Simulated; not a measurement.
# Magnetic state of EuAs2Pd2 from several starts

A self-consistent run ends on one state, which hangs on the start. Several orders of EuAs2Pd2 are therefore started and their energies compared.

Program: an electronic-structure code. Level of theory: PBEsol with U = 6 eV on Eu f; plane-wave spin-polarised DFT, collinear, default PAW files, self-consistent single point. Results are calculated unless marked as measured.

This is a report of a sequence of runs, with most program output left out.

In doubt: couplings from runs with rigid moments are approximate, which bears on exchange couplings and what follows from them.

## 1. Set-up

It takes space group Cm (No. 8, monoclinic). The conventional cell has a = 11.061 Å, b = 4.400 Å, c = 4.447 Å, α = 90.00°, β = 111.66°, γ = 90.00°. Nearest to Eu lie 8 Pd at 3.33 to 3.50 Å and 10 As at 3.33 to 3.88 Å. As has 4 Pd at 2.55 to 2.59 Å and 1 As at 2.57 Å and 5 Eu at 3.35 to 3.88 Å nearest. Nearest to As lie 4 Pd at 2.54 to 2.58 Å and 1 As at 2.57 Å and 5 Eu at 3.33 to 3.84 Å. Nearest to Pd lie 4 As at 2.54 to 2.58 Å and 4 Pd at 3.11 to 3.14 Å and 4 Eu at 3.35 to 3.45 Å. Pd has 4 As at 2.55 to 2.59 Å and 4 Pd at 3.11 to 3.14 Å and 4 Eu at 3.33 to 3.50 Å nearest. Farther neighbours are not listed.

Coordinates:

```cif
data_structure
_symmetry_space_group_name_H-M 'Cm'
_symmetry_Int_Tables_number 8
_cell_length_a 11.0611
_cell_length_b 4.3996
_cell_length_c 4.4466
_cell_angle_alpha 90.000
_cell_angle_beta 111.656
_cell_angle_gamma 90.000
_cell_volume 201.12
loop_
_atom_site_label
_atom_site_type_symbol
_atom_site_symmetry_multiplicity
_atom_site_Wyckoff_symbol
_atom_site_fract_x
_atom_site_fract_y
_atom_site_fract_z
_atom_site_occupancy
Eu1 Eu 2 a 0.50027 0.50000 0.00880 1
As1 As 2 a 0.62279 0.00000 0.62726 1
As2 As 2 a 0.87345 0.50000 0.37300 1
Pd1 Pd 2 a 0.75040 0.50000 0.75428 1
Pd2 Pd 2 a 0.74816 0.00000 0.24765 1
```

## 2. Order 1, typed as ferro +

A self-consistent run from these starting moments shows which magnetic state they lead to.

All moments start parallel, the simplest order.

Input file input.yaml:

```yaml
crystal:
  lattice:
    - [5.530552, -2.199805, 0.0]
    - [5.530552, 2.199805, 0.0]
    - [-1.640904, 0.0, 4.132716]
  atoms:
    - { symbol: Eu, position: [0.999727, 0.999727, 0.991197], spin: 7.0 }
    - { symbol: As, position: [0.377211, 0.377211, 0.372741] }
    - { symbol: As, position: [0.626547, 0.626547, 0.627004] }
    - { symbol: Pd, position: [0.749601, 0.749601, 0.245717] }
    - { symbol: Pd, position: [0.251838, 0.251838, 0.752352] }
magnetization:
  spin_polarized: true
kpoints:
  mp_grid: { grid: [10, 10, 10] }
hamiltonian:
  xc: pbesol
  hubbard:
    sites: [{ species: Eu, l: f, u_eff: 6.0 }]
    projectors: ortho-atomic
scf:
  occupations: { method: fermi_dirac, width: 0.1 }
  lower_state_search: "off"
checkpoint:
  write: ground.run
  compress: false
  write_wavefunctions: false
  write_every: 100000
output:
  write_density: true
  write_potential: true
  elf: true
  volumetric_format: npy
```

On the command line:

```console
$ dft run input.yaml --threads 4 --pin off --max-ram 8192MiB --backend cpu --events-out ev --progress --plain --runs-dir out
```

The job ended after 2.3 min (4 threads of Arm Neoverse V2, shared host; peak memory 2.4 GiB).

Site moment by atom:

| atom | site moment (μB) |
| --- | --- |
| Eu1 | 6.93 |
| As2 | -0.02 |
| As3 | -0.01 |
| Pd4 | -0.01 |
| Pd5 | -0.01 |

The run ends ferromagnetic, with moments up to 6.93 μB.

Spin density in the ac plane of the conventional cell at fractional y = 0.000, with atoms of Eu and As and Pd within 0.2 Å of it.

Ten even steps from '0' (0 e/Å³) to '9' (15 e/Å³), each cell a mean:
```
5100000000000000000000000000015
0000000000000000000000000000001
0000000000000000000000000000000
0000000000000000000000000000000
0000000000000000000000000000000
0000000000000000000000000000000
0000000000000000000000000000000
0000000000000000000000000000000
0000000000000000000000000000000
0000000000000000000000000000000
4200000000000000000000000000001
9300000000000000000000000000016
```
Columns run along a (11.1 Å), rows up along c (4.4 Å), edges of the conventional cell, whose origin can differ from the input's. Atoms in or near the plane, at fractional coordinates: Eu at (0.00, 0.01), As at (0.62, 0.63), As at (0.37, 0.37), Pd at (0.25, 0.75), Pd at (0.75, 0.25).

Valence density in the ac plane of the conventional cell at fractional y = 0.000, with atoms of Eu and As and Pd within 0.2 Å of it. It is the smooth field of the valence electrons, not physical close to the nuclei.

Values in e/Å³, 7 rows by 16 columns, each cell a mean:
```
 5  1  0  2  4  1  0  0  0  0  0  0  0  0  1  6
 0  0  1  8 11  2  0  0  0  1  4  1  0  0  0  1
 0  0  1  5  4  1  0  0  1 11 16  1  0  0  0  0
 0  0  0  0  0  3  8  1  1  3  2  1  1  0  0  0
 0  0  0  0  0 11 13  1  0  0  0  5  9  2  0  0
 2  1  0  0  0  2  1  0  0  0  1  9  9  1  0  1
10  2  0  0  0  0  0  0  0  0  1  2  1  0  0  6
```
Columns run along a (11.1 Å), rows up along c (4.4 Å), edges of the conventional cell, whose origin can differ from the input's. Atoms in or near the plane, at fractional coordinates: Eu at (0.00, 0.01), As at (0.62, 0.63), As at (0.37, 0.37), Pd at (0.25, 0.75), Pd at (0.75, 0.25).

ELF in the ac plane of the conventional cell at fractional y = 0.000, with atoms of Eu and As and Pd within 0.2 Å of it. It is the smooth field of the valence electrons, not physical close to the nuclei.

Values, 7 rows by 16 columns, each cell a mean:
```
0.63 0.35 0.18 0.34 0.46 0.33 0.23 0.13 0.18 0.44 0.47 0.35 0.21 0.08 0.46 0.65
0.34 0.14 0.29 0.45 0.41 0.36 0.31 0.29 0.41 0.58 0.48 0.49 0.23 0.07 0.26 0.53
0.07 0.19 0.31 0.49 0.42 0.39 0.59 0.53 0.55 0.35 0.29 0.48 0.24 0.17 0.10 0.07
0.07 0.16 0.24 0.26 0.35 0.50 0.40 0.57 0.58 0.51 0.54 0.35 0.32 0.27 0.21 0.10
0.15 0.12 0.12 0.21 0.46 0.33 0.34 0.55 0.47 0.55 0.36 0.42 0.48 0.38 0.20 0.09
0.70 0.50 0.08 0.18 0.45 0.55 0.60 0.41 0.21 0.27 0.32 0.46 0.44 0.32 0.15 0.44
0.41 0.59 0.11 0.19 0.28 0.35 0.37 0.17 0.10 0.22 0.26 0.38 0.31 0.18 0.32 0.60
```
Columns run along a (11.1 Å), rows up along c (4.4 Å), edges of the conventional cell, whose origin can differ from the input's. Atoms in or near the plane, at fractional coordinates: Eu at (0.00, 0.01), As at (0.62, 0.63), As at (0.37, 0.37), Pd at (0.25, 0.75), Pd at (0.75, 0.25).

## 3. Order 2, typed as antiferro q=(0,1/2,1/2) +−

Wavevectors q are in fractions of the reciprocal vectors of the first cell as typed.

Now an order with opposed moments, at the same cutoff and smearing.

The cell is doubled to 10 atoms to hold this order.

input.yaml, the sections that differ from step 2:

```yaml
crystal:
  lattice:
    - [5.530552, -2.199805, 0.0]
    - [11.061104, 4.39961, 0.0]
    - [3.889648, 2.199805, 4.132716]
  atoms:
    - { symbol: Eu, position: [0.999727, 0.004265, 0.991197], spin: 7.0 }
    - { symbol: Eu, position: [0.999727, 0.504265, 0.991197], spin: -7.0 }
    - { symbol: As, position: [0.377211, 0.002235, 0.372741] }
    - { symbol: As, position: [0.377211, 0.502235, 0.372741] }
    - { symbol: As, position: [0.626547, 0.9997715, 0.627004] }
    - { symbol: As, position: [0.626547, 0.4997715, 0.627004] }
    - { symbol: Pd, position: [0.749601, 0.251942, 0.245717] }
    - { symbol: Pd, position: [0.749601, 0.751942, 0.245717] }
    - { symbol: Pd, position: [0.251838, 0.749743, 0.752352] }
    - { symbol: Pd, position: [0.251838, 0.249743, 0.752352] }
kpoints:
  mp_grid: { grid: [10, 5, 10] }
# magnetization, hamiltonian, scf, checkpoint: as in step 2
# output: removed
```

Run time: 3.7 min. Hardware: 4 threads; peak memory 6.1 GiB.

Site moment by atom:

| atom | site moment (μB) |
| --- | --- |
| Eu1 | 6.93 |
| Eu2 | -6.93 |
| As3 | 0.00 |
| As4 | 0.00 |
| As5 | 0.00 |
| As6 | 0.00 |
| Pd7 | 0.00 |
| Pd8 | 0.00 |
| Pd9 | 0.00 |
| Pd10 | 0.00 |

The run ends antiferromagnetic, with moments up to 6.93 μB, 0.249 meV an atom below the first run in free energy.

## 4. Run 3 (antiferro q=(1/2,1/2,1/2) +−)

The density is converged from the given moments; the state reached depends on that start.

The cell is doubled to 10 atoms to hold this order.

This run holds the same structure in another cell (a 5.952 → 11.904 Å, b 11.904 → 11.061 Å, α 43.3 → 50.3°, β 62.6 → 43.3°, γ 43.4 → 21.7°).

input.yaml, the sections that differ from step 3:

```yaml
crystal:
  lattice:
    - [11.061104, -4.39961, 0.0]
    - [11.061104, 0.0, 0.0]
    - [3.889648, -2.199805, 4.132716]
  atoms:
    - { symbol: Eu, position: [0.5044015, 0.999727, 0.991197], spin: 7.0 }
    - { symbol: Eu, position: [0.0044015, 0.999727, 0.991197], spin: -7.0 }
    - { symbol: As, position: [0.8136295, 0.377211, 0.372741] }
    - { symbol: As, position: [0.3136295, 0.377211, 0.372741] }
    - { symbol: As, position: [0.686498, 0.626547, 0.627004] }
    - { symbol: As, position: [0.186498, 0.626547, 0.627004] }
    - { symbol: Pd, position: [0.8771415, 0.749601, 0.245717] }
    - { symbol: Pd, position: [0.3771415, 0.749601, 0.245717] }
    - { symbol: Pd, position: [0.623824, 0.251838, 0.752352] }
    - { symbol: Pd, position: [0.123824, 0.251838, 0.752352] }
kpoints:
  mp_grid: { grid: [5, 10, 10] }
# magnetization, hamiltonian, scf, checkpoint: as in step 3
```

Wall time 2.1 min (4 threads); peak memory 4.1 GiB.

Site moment by atom:

| atom | site moment (μB) |
| --- | --- |
| Eu1 | 6.93 |
| Eu2 | -6.93 |
| As3 | 0.00 |
| As4 | 0.00 |
| As5 | 0.00 |
| As6 | 0.00 |
| Pd7 | -0.01 |
| Pd8 | 0.01 |
| Pd9 | 0.01 |
| Pd10 | -0.01 |

The run ends antiferromagnetic, with moments up to 6.93 μB, 0.633 meV an atom below the first run in free energy.

## 5. Start 4: antiferro q=(1/2,1/2,0) +−

This order needs a doubled cell of 10 atoms.

This run holds the same structure in another cell (c 6.087 → 4.447 Å, α 50.3 → 111.7°, β 43.3 → 110.1°).

input.yaml, the sections that differ from step 4:

```yaml
crystal:
  lattice:
    - [11.061104, -4.39961, 0.0]
    - [11.061104, 0.0, 0.0]
    - [-1.640904, 0.0, 4.132716]
  atoms:
    - { symbol: Eu, position: [0.0, 0.999727, 0.991197], spin: 7.0 }
    - { symbol: Eu, position: [0.5, 0.999727, 0.991197], spin: -7.0 }
    - { symbol: As, position: [0.0, 0.377211, 0.372741] }
    - { symbol: As, position: [0.5, 0.377211, 0.372741] }
    - { symbol: As, position: [0.0, 0.626547, 0.627004] }
    - { symbol: As, position: [0.5, 0.626547, 0.627004] }
    - { symbol: Pd, position: [0.0, 0.749601, 0.245717] }
    - { symbol: Pd, position: [0.5, 0.749601, 0.245717] }
    - { symbol: Pd, position: [0.0, 0.251838, 0.752352] }
    - { symbol: Pd, position: [0.5, 0.251838, 0.752352] }
# magnetization, kpoints, hamiltonian, scf, checkpoint: as in step 4
```

It took 2.6 min on 4 threads; peak memory 4.4 GiB; 10 min of CPU time.

The run ends antiferromagnetic, with moments up to 6.93 μB, 0.321 meV an atom below the first run in free energy.

## 6. Start 5: antiferro q=(0,0,1/2) +−

The cell is doubled to 10 atoms to hold this order.

This run holds the same structure in another cell (a 11.904 → 5.952 Å, b 11.061 → 5.952 Å, c 4.447 → 8.893 Å, α 111.7 → 110.1°, γ 21.7 → 43.4°).

input.yaml, the sections that differ from step 5:

```yaml
crystal:
  lattice:
    - [5.530552, -2.199805, 0.0]
    - [5.530552, 2.199805, 0.0]
    - [-3.281808, 0.0, 8.265432]
  atoms:
    - { symbol: Eu, position: [0.999727, 0.999727, 0.4955985], spin: 7.0 }
    - { symbol: Eu, position: [0.999727, 0.999727, 0.9955985], spin: -7.0 }
    - { symbol: As, position: [0.377211, 0.377211, 0.1863705] }
    - { symbol: As, position: [0.377211, 0.377211, 0.6863705] }
    - { symbol: As, position: [0.626547, 0.626547, 0.313502] }
    - { symbol: As, position: [0.626547, 0.626547, 0.813502] }
    - { symbol: Pd, position: [0.749601, 0.749601, 0.1228585] }
    - { symbol: Pd, position: [0.749601, 0.749601, 0.6228585] }
    - { symbol: Pd, position: [0.251838, 0.251838, 0.376176] }
    - { symbol: Pd, position: [0.251838, 0.251838, 0.876176] }
kpoints:
  mp_grid: { grid: [10, 10, 5] }
# magnetization, hamiltonian, scf, checkpoint: as in step 5
```

Elapsed: 2 min, on 4 threads; peak memory 4 GiB; 8.1 min of CPU time.

The run ends antiferromagnetic, with moments up to 6.93 μB, 0.662 meV an atom below the first run in free energy.

## 7. The states side by side

Lowest of the starts tried; no proof of the ground state. Ranking, by row:

| typed order | final state | order kept | energy over the lowest (meV an atom) | energy (meV a magnetic atom) | largest moment (μB) | net moment (μB a cell) | atoms |
| --- | --- | --- | --- | --- | --- | --- | --- |
| antiferro q=(0,0,1/2) +- | antiferromagnetic | yes | 0 | 0 | 6.934 | 0 | 10 |
| antiferro q=(1/2,1/2,1/2) +- | antiferromagnetic | yes | 0.029 | 0.143 | 6.934 | 0 | 10 |
| antiferro q=(1/2,1/2,0) +- | antiferromagnetic | yes | 0.341 | 1.705 | 6.929 | 0 | 10 |
| antiferro q=(0,1/2,1/2) +- | antiferromagnetic | yes | 0.412 | 2.062 | 6.928 | 0 | 10 |
| ferro + | ferromagnetic | yes | 0.662 | 3.308 | 6.927 | 7.017 | 5 |

## 8. Check by the couplings

Couplings from a run on the lowest state (rigid moments), for some of the shells:

| pair | distance (Å) | mean J (meV) | range within the shell (meV) |
| --- | --- | --- | --- |
| Eu–Eu | 4.40 | -0.0321 | 0 |
| Eu–Eu | 4.45 | -0.0966 | 0 |
| Eu–Eu | 5.95 | -0.0357 | 0 |
| Eu–Eu | 6.09 | -0.0274 | 0 |
| Eu–Eu | 6.26 | -0.223 | 0 |
| Eu–Eu | 8.56 | -0.0384 | 0 |
| Eu–Eu | 8.61 | -0.0281 | 0 |
| Eu–Eu | 8.70 | -0.0243 | 0 |
| Eu–Eu | 8.89 | -0.0227 | 0 |

With E = −Σ J e·e over ordered pairs, summed pair by pair out to 11.35 Å, the orders cost (meV a magnetic atom):

| typed order | self-consistent | from the couplings |
| --- | --- | --- |
| antiferro q=(0,0,1/2) +- | 0.0 | 0.0 |
| antiferro q=(1/2,1/2,1/2) +- | 0.1 | 0.1 |
| antiferro q=(1/2,1/2,0) +- | 1.7 | 1.6 |
| antiferro q=(0,1/2,1/2) +- | 2.1 | 1.6 |
| ferro + | 3.3 | 2.9 |

## 9. Results

```
lowest state found                : antiferromagnetic (typed antiferro q=(0,0,1/2) +−)
largest site moment in that state : 6.93 μB
net moment a cell in that state   : 0 μB
next state                        : antiferromagnetic, 0.143 meV a magnetic atom higher
```

In words: Of the runs that finished, the antiferromagnetic state from the start «antiferro q=(0,0,1/2) +−» lies lowest, with moments up to 6.93 μB, 0.14 meV a magnetic atom below the next, another antiferromagnetic state. The two lowest states lie so close that the mesh, the functional or spin–orbit coupling could swap them. The moments on Eu change by no more than 1 % between the orders, so they keep their size. A coupling run on the lowest state with moments reads a negative rotation (-0.34 meV a cell at q = (0.20, 0.20, 0.00) of its cell, a point of a coarse mesh), so another order, collinear or not, may lie lower; for orders in the ranking the self-consistent energies outweigh this reading. The couplings rank the orders otherwise than the self-consistent runs; why was not tested. These are free energies at a smearing of 0.1 eV.

Caveats: Only free energies at a smearing of 0.1 eV are compared; with states at the Fermi level the differences shift at zero width. Only the starts of this study were tried; further patterns, canted and longer-period orders are not in the ranking. The cell is a computed entry of a database, at its computed volume; whether it is the phase that this substance takes at low temperature was not checked, so the results belong to this structure alone. The program's own search for lower states was off in the run that this rests on. The 4f shell is half filled, so it carries no orbital moment to first order.

[Logs and program files are shortened in this print: banners, set-up blocks, solver, clock and traceback lines can be left out without a mark of their own.]

[Logs are printed without paths, hosts, clocks, repeated set-up lines and the standing remarks that a program may print on its own settings, such as how far it seeks lower states.]

[Hosts, paths, dates, database ids (printed as entryN), source tags and the programs' standing remarks are cut or masked in the printed files.]

[Where a cell is said to come from a database of computed structures, the database is the Materials Project.]
